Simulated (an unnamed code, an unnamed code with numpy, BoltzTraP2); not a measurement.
# SiC (Moissanite 6H): hole mobility, acoustic against temperature, fitted and tested on a withheld row

The database entry behind the starting cell differs from later determinations by our own check (an axis about 0.5 % long against later determinations), so it need not match the best structure at ambient conditions.

System: SiC (Moissanite 6H), 6 Si and 6 C in the cell, space group P6_3mc. Cell as run: a = 3.095, b = 3.095, c = 15.170 Å, angles 90.0, 90.0, 120.0°, 12 atoms. From the study “What limits the mobility in SiC (Moissanite 6H)”.

Method: DFT PBEsol, scalar-relativistic, plane waves, PAW (unnamed code). Settings shared by all rows: cutoff 420 eV. The relaxation-time mobilities include in-scattering, computed again from the inputs after a first pass without it. The continuum model cannot tell whether a carrier traps itself on a few atoms, as holes do in many halides and oxides. Two models stand side by side: the polaron model dresses the carrier and counts polar modes alone, while the relaxation-time model keeps the bare mass and adds acoustic and impurity scattering, so their mobilities need not agree. Hellwarth's formula also reads low where kT is well under the phonon energy, by about 3kT/2ħω. These are closed-form models on parabolic, isotropic bands, good for trends.

Models at n = N_ionised = 1e16 cm^-3; no intervalley or optical deformation scattering.

Computed values, one withheld:

| temperature (K) | hole mobility, acoustic (cm²/Vs) |
| --- | --- |
| 100 | 2390 |
| 150 | 1300 |
| 200 | 844 |
| 300 | ? |
| 400 | 299 |
| 500 | 214 |
| 700 | 129 |

**Question.** What hole mobility, acoustic should the row at temperature = 300 K hold? Fit a suitable law to the other rows.

**Law.** Phonon-limited mobilities often follow a power of the temperature over a limited range, a straight line of ln μ against ln T. Only rows from 200 K up are used. In symbols, ln μ = c0 + c1 ln T, with hole mobility, acoustic in cm²/Vs.

**Fit.** Least squares on 4 rows: the means are 6.01388 for ln T and 5.6661 for ln μ; the sums about the means are Sxx = 0.841449 and Sxy = -1.26134. So c1 = Sxy/Sxx = -1.499 and c0 = 5.6661 − c1 × 6.01388 = 14.681.

| temperature (K) | ln T | ln μ | computed | fit | computed − fit |
| --- | --- | --- | --- | --- | --- |
| 200 | 5.2983 | 6.7382 | 844 | 844.6 | -0.6 |
| 400 | 5.9915 | 5.7004 | 299 | 298.8 | 0.2 |
| 500 | 6.2146 | 5.3660 | 214 | 213.9 | 0.1 |
| 700 | 6.5511 | 4.8598 | 129 | 129.1 | -0.1 |

The exponent is c1 = -1.5, so μ goes as T^-1.5 over this range. This recovers the T^(−3/2) law that the deformation-potential formula has built in.

**Prediction.** At temperature = 300 K, ln T = 5.7038, the fit gives ln μ = 6.1310, so the law predicts 459.9 cm²/Vs. The computed value is 460 cm²/Vs, within one unit of its last digit of the prediction. The row lies between fitted rows, so this is an interpolation.

Wall times in the study that this comes from, which may hold more runs than are used here (PBEsol, SiC, 12 atoms), all on 4 threads of Arm Neoverse V2, shared host:

| program | run | k-mesh | cutoff | dense mesh | runs | wall time |
| --- | --- | --- | --- | --- | --- | --- |
| unnamed code | SCF | 6×6×2 | 420 eV | – | 1 | 1.7 s |
| unnamed code | relaxation of atoms | 12×12×2 | 420 eV | – | 1 | 18 s |
| unnamed code | SCF | 12×12×2 | 420 eV | – | 1 | 8.7 s |
| unnamed code | SCF, dense-mesh levels and bands, from a saved state | 12×12×2 | 420 eV | 18×18×4 | 1 | 20 s |
| unnamed code | SCF and states at listed k-points, from a saved state | 12×12×2 | 420 eV | – | 3 | 6.2 to 15 s each |
| BoltzTraP2 | BoltzTraP2 interpolation and integration | – | – | 18×18×4 | 1 | 4.2 s |
| unnamed code | relaxation of atoms and states at listed k-points | 9×9×2 | 420 eV | – | 6 | 5.4 to 20 s each |
| unnamed code | DFPT phonons | 12×12×2 | 420 eV | – | 1 | 2.5 min |

[Hosts, paths, dates, database ids (printed as entryN), source tags and the programs' standing remarks are cut or masked in the printed files.]
